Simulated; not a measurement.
# EuSi3Rh: parallel and opposed starts

Aim: find out whether EuSi3Rh carries moments, and which collinear order costs least.

Calculated with an electronic-structure code; LDA with U = 6 eV on Eu f; plane-wave spin-polarised DFT, collinear, default PAW files, self-consistent single point.

Most raw output is cut from this account.

In doubt: couplings from runs with rigid moments are approximate, which bears on exchange couplings and what follows from them.

## Step 1: The starting structure

Symmetry: I4mm, No. 107, tetragonal system. Conventional cell: a = 4.211 Å, b = 4.211 Å, c = 9.885 Å, α = 90.00°, β = 90.00°, γ = 90.00°. Nearest to Eu lie 12 Si at 3.10 to 3.33 Å and 5 Rh at 3.34 to 3.44 Å. Nearest to Si lie 1 Rh at 2.38 Å and 4 Si at 2.58 Å and 4 Eu at 3.10 Å. Nearest to Si lie 2 Rh at 2.36 Å and 6 Si at 2.58 to 2.98 Å and 4 Eu at 3.17 to 3.33 Å. Nearest to Rh lie 5 Si at 2.36 to 2.38 Å and 5 Eu at 3.34 to 3.44 Å. Farther neighbours are not listed.

## Step 2: Order 1, typed as ferro +

The density is converged from the given moments; the state reached depends on that start.

All moments start parallel, the simplest order.

input.yaml reads:

```yaml
crystal:
  lattice:
    - [-2.10541279, 2.10541279, 4.94247854]
    - [2.10541279, -2.10541279, 4.94247854]
    - [2.10541279, 2.10541279, -4.94247854]
  atoms:
    - { symbol: Eu, position: [0.00259522, 0.00259522, 0.0], spin: 7.0 }
    - { symbol: Si, position: [0.41406473, 0.41406473, 0.0] }
    - { symbol: Si, position: [0.26334815, 0.76334815, 0.5] }
    - { symbol: Si, position: [0.76334815, 0.26334815, 0.5] }
    - { symbol: Rh, position: [0.65464475, 0.65464475, 0.0] }
magnetization:
  spin_polarized: true
kpoints:
  mp_grid: { grid: [14, 14, 14] }
hamiltonian:
  xc: lda
  hubbard:
    sites: [{ species: Eu, l: f, u_eff: 6.0 }]
    projectors: ortho-atomic
scf:
  occupations: { method: fermi_dirac, width: 0.1 }
  lower_state_search: "off"
checkpoint:
  write: ground.run
  compress: false
  write_wavefunctions: false
  write_every: 100000
```

Command:

```sh
dft run input.yaml --threads 4 --pin off --max-ram 8192MiB --backend cpu --events-out ev --progress --plain --runs-dir out
```

Wall time 56 s (4 threads of Arm Neoverse V2, shared host); peak memory 1.4 GiB; 3.5 min of CPU time.

Site moment by atom:

```csv
atom,site moment (μB)
Eu1,6.83
Si2,-0.01
Si3,-0.01
Si4,-0.01
Rh5,-0.02
```

The run ends ferromagnetic, with moments up to 6.83 μB.

## Step 3: Order 2, typed as antiferro q=(0,0,1/2) +−

Wavevectors q are in fractions of the reciprocal vectors of the first cell as typed.

Opposed moments come next; the k mesh has the same density, so that energies compare.

This order needs a doubled cell of 10 atoms.

input.yaml, the sections that differ from step 2:

```yaml
crystal:
  lattice:
    - [-2.10541279, 2.10541279, 4.94247854]
    - [2.10541279, -2.10541279, 4.94247854]
    - [4.21082558, 4.21082558, -9.88495708]
  atoms:
    - { symbol: Eu, position: [0.00259522, 0.00259522, 0.0], spin: 7.0 }
    - { symbol: Eu, position: [0.00259522, 0.00259522, 0.5], spin: -7.0 }
    - { symbol: Si, position: [0.41406473, 0.41406473, 0.0] }
    - { symbol: Si, position: [0.41406473, 0.41406473, 0.5] }
    - { symbol: Si, position: [0.26334815, 0.76334815, 0.25] }
    - { symbol: Si, position: [0.26334815, 0.76334815, 0.75] }
    - { symbol: Si, position: [0.76334815, 0.26334815, 0.25] }
    - { symbol: Si, position: [0.76334815, 0.26334815, 0.75] }
    - { symbol: Rh, position: [0.65464475, 0.65464475, 0.0] }
    - { symbol: Rh, position: [0.65464475, 0.65464475, 0.5] }
kpoints:
  mp_grid: { grid: [14, 14, 7] }
# magnetization, hamiltonian, scf, checkpoint: as in step 2
```

Run time: 82 s. Hardware: 4 threads; peak memory 3.6 GiB; 5.4 min of CPU time.

Site moment by atom:

```csv
atom,site moment (μB)
Eu1,6.84
Eu2,-6.84
Si3,0.00
Si4,0.00
Si5,0.00
Si6,0.00
Si7,0.00
Si8,0.00
Rh9,-0.01
Rh10,0.01
```

The run ends antiferromagnetic, with moments up to 6.84 μB, 0.206 meV an atom below the first run in free energy.

## Step 4: Start 3: antiferro q=(1/2,1/2,1/2) +−

A self-consistent run from these starting moments shows which magnetic state they lead to.

The cell is doubled to 10 atoms to hold this order.

This run holds the same structure in another cell (a 5.770 → 11.540 Å, b 5.770 → 9.885 Å, c 11.540 → 4.211 Å, α 137.2 → 90.0°, β 137.2 → 68.6°, γ 62.1 → 31.1°).

input.yaml, the sections that differ from step 3:

```yaml
crystal:
  lattice:
    - [-4.21082558, 4.21082558, 9.88495708]
    - [0.0, 0.0, 9.88495708]
    - [0.0, 4.21082558, 0.0]
  atoms:
    - { symbol: Eu, position: [0.0, 0.00259522, 0.0], spin: 7.0 }
    - { symbol: Eu, position: [0.5, 0.00259522, 0.0], spin: -7.0 }
    - { symbol: Si, position: [0.0, 0.41406473, 0.0] }
    - { symbol: Si, position: [0.5, 0.41406473, 0.0] }
    - { symbol: Si, position: [0.5, 0.76334815, 0.5] }
    - { symbol: Si, position: [0.0, 0.76334815, 0.5] }
    - { symbol: Si, position: [0.0, 0.26334815, 0.5] }
    - { symbol: Si, position: [0.5, 0.26334815, 0.5] }
    - { symbol: Rh, position: [0.0, 0.65464475, 0.0] }
    - { symbol: Rh, position: [0.5, 0.65464475, 0.0] }
kpoints:
  mp_grid: { grid: [7, 14, 14] }
# magnetization, hamiltonian, scf, checkpoint: as in step 3
```

Elapsed: 79 s, on 4 threads; peak memory 2.4 GiB; 5.2 min of CPU time.

Site moment by atom:

```csv
atom,site moment (μB)
Eu1,6.84
Eu2,-6.84
Si3,0.00
Si4,0.00
Si5,0.01
Si6,-0.01
Si7,0.01
Si8,-0.01
Rh9,0.00
Rh10,0.00
```

The run ends antiferromagnetic, with moments up to 6.84 μB, 0.728 meV an atom below the first run in free energy.

## Step 5: Start 4: antiferro q=(0,1/2,0) +−

The cell is doubled to 10 atoms to hold this order.

This run holds the same structure in another cell (a 11.540 → 5.770 Å, b 9.885 → 11.540 Å, c 4.211 → 5.770 Å, α 90.0 → 137.2°, β 68.6 → 137.2°, γ 31.1 → 62.1°).

input.yaml, the sections that differ from step 4:

```yaml
crystal:
  lattice:
    - [-2.10541279, 2.10541279, 4.94247854]
    - [4.21082558, -4.21082558, 9.88495708]
    - [2.10541279, 2.10541279, -4.94247854]
  atoms:
    - { symbol: Eu, position: [0.00259522, 0.00129761, 0.0], spin: 7.0 }
    - { symbol: Eu, position: [0.00259522, 0.50129761, 0.0], spin: -7.0 }
    - { symbol: Si, position: [0.41406473, 0.207032365, 0.0] }
    - { symbol: Si, position: [0.41406473, 0.707032365, 0.0] }
    - { symbol: Si, position: [0.26334815, 0.381674075, 0.5] }
    - { symbol: Si, position: [0.26334815, 0.881674075, 0.5] }
    - { symbol: Si, position: [0.76334815, 0.131674075, 0.5] }
    - { symbol: Si, position: [0.76334815, 0.631674075, 0.5] }
    - { symbol: Rh, position: [0.65464475, 0.327322375, 0.0] }
    - { symbol: Rh, position: [0.65464475, 0.827322375, 0.0] }
kpoints:
  mp_grid: { grid: [14, 7, 14] }
# magnetization, hamiltonian, scf, checkpoint: as in step 4
```

Wall time 2.5 min (4 threads); peak memory 5.5 GiB; 10 min of CPU time.

The run ends antiferromagnetic, with moments up to 6.84 μB, 0.111 meV an atom below the first run in free energy.

## Step 6: Ranking

Lowest of the starts tried; no proof of the ground state. Ranking, by row:

```csv
typed order,final state,order kept,energy over the lowest (meV an atom),energy (meV a magnetic atom),largest moment (μB),net moment (μB a cell),atoms
"antiferro q=(1/2,1/2,1/2) +-",antiferromagnetic,yes,0,0,6.835,0,10
"antiferro q=(0,0,1/2) +-",antiferromagnetic,yes,0.522,2.61,6.839,0,10
"antiferro q=(0,1/2,0) +-",antiferromagnetic,yes,0.617,3.084,6.836,0,10
ferro +,ferromagnetic,yes,0.728,3.64,6.831,6.94,5
```

## Step 7: Check by the couplings

Couplings from a run on the lowest state (rigid moments), the nearest shells, then any above a tenth of the largest J:

```csv
pair,distance (Å),mean J (meV),range within the shell (meV)
Eu–Eu,4.21,0.170,0
Eu–Eu,5.77,-0.0561,0
Eu–Eu,5.96,0.0372,0
Eu–Eu,8.29,-0.0807,0
Eu–Eu,8.42,0.0232,0
Eu–Eu,9.42,-0.0160,0
Eu–Eu,9.88,0.112,0
Eu–Eu,10.21,-0.0189,0
```

With E = −Σ J e·e over ordered pairs, summed pair by pair out to 11.82 Å, the orders cost (meV a magnetic atom):

```csv
typed order,self-consistent,from the couplings
"antiferro q=(1/2,1/2,1/2) +-",0.0,0.0
"antiferro q=(0,0,1/2) +-",2.6,3.1
"antiferro q=(0,1/2,0) +-",3.1,3.2
ferro +,3.6,3.7
```

## Step 8: Results

| Quantity | Value |
| --- | --- |
| lowest state found | antiferromagnetic (typed antiferro q=(1/2,1/2,1/2) +−) |
| largest site moment in that state | 6.84 μB |
| net moment a cell in that state | 0 μB |
| next state | antiferromagnetic, 2.61 meV a magnetic atom higher |

**Reading.** Of the runs that finished, the antiferromagnetic state from the start «antiferro q=(1/2,1/2,1/2) +−» lies lowest, with moments up to 6.84 μB, 2.6 meV a magnetic atom below the next, another antiferromagnetic state. The moments on Eu change by no more than 1 % between the orders, so they keep their size. The couplings rank the orders as the self-consistent runs do; the largest miss is 0.520 meV, on an order at 2.61 meV.

Caveats: Only free energies at a smearing of 0.1 eV are compared; with states at the Fermi level the differences shift at zero width. Only 4 distinct collinear end states were compared; further patterns, canted and longer-period orders are not in the ranking. The cell is a computed entry of a database, at its computed volume; whether it is the phase that this substance takes at low temperature was not checked, so the results belong to this structure alone. The program's own search for lower states was off in the run that this rests on. The 4f shell is half filled, so it carries no orbital moment to first order.

[Logs and program files are shortened in this print: banners, set-up blocks, solver, clock and traceback lines can be left out without a mark of their own.]

[Logs are printed without paths, hosts, clocks, repeated set-up lines and the standing remarks that a program may print on its own settings, such as how far it seeks lower states.]

[Hosts, paths, dates, database ids (printed as entryN), source tags and the programs' standing remarks are cut or masked in the printed files.]

[Where a cell is said to come from a database of computed structures, the database is the Materials Project.]
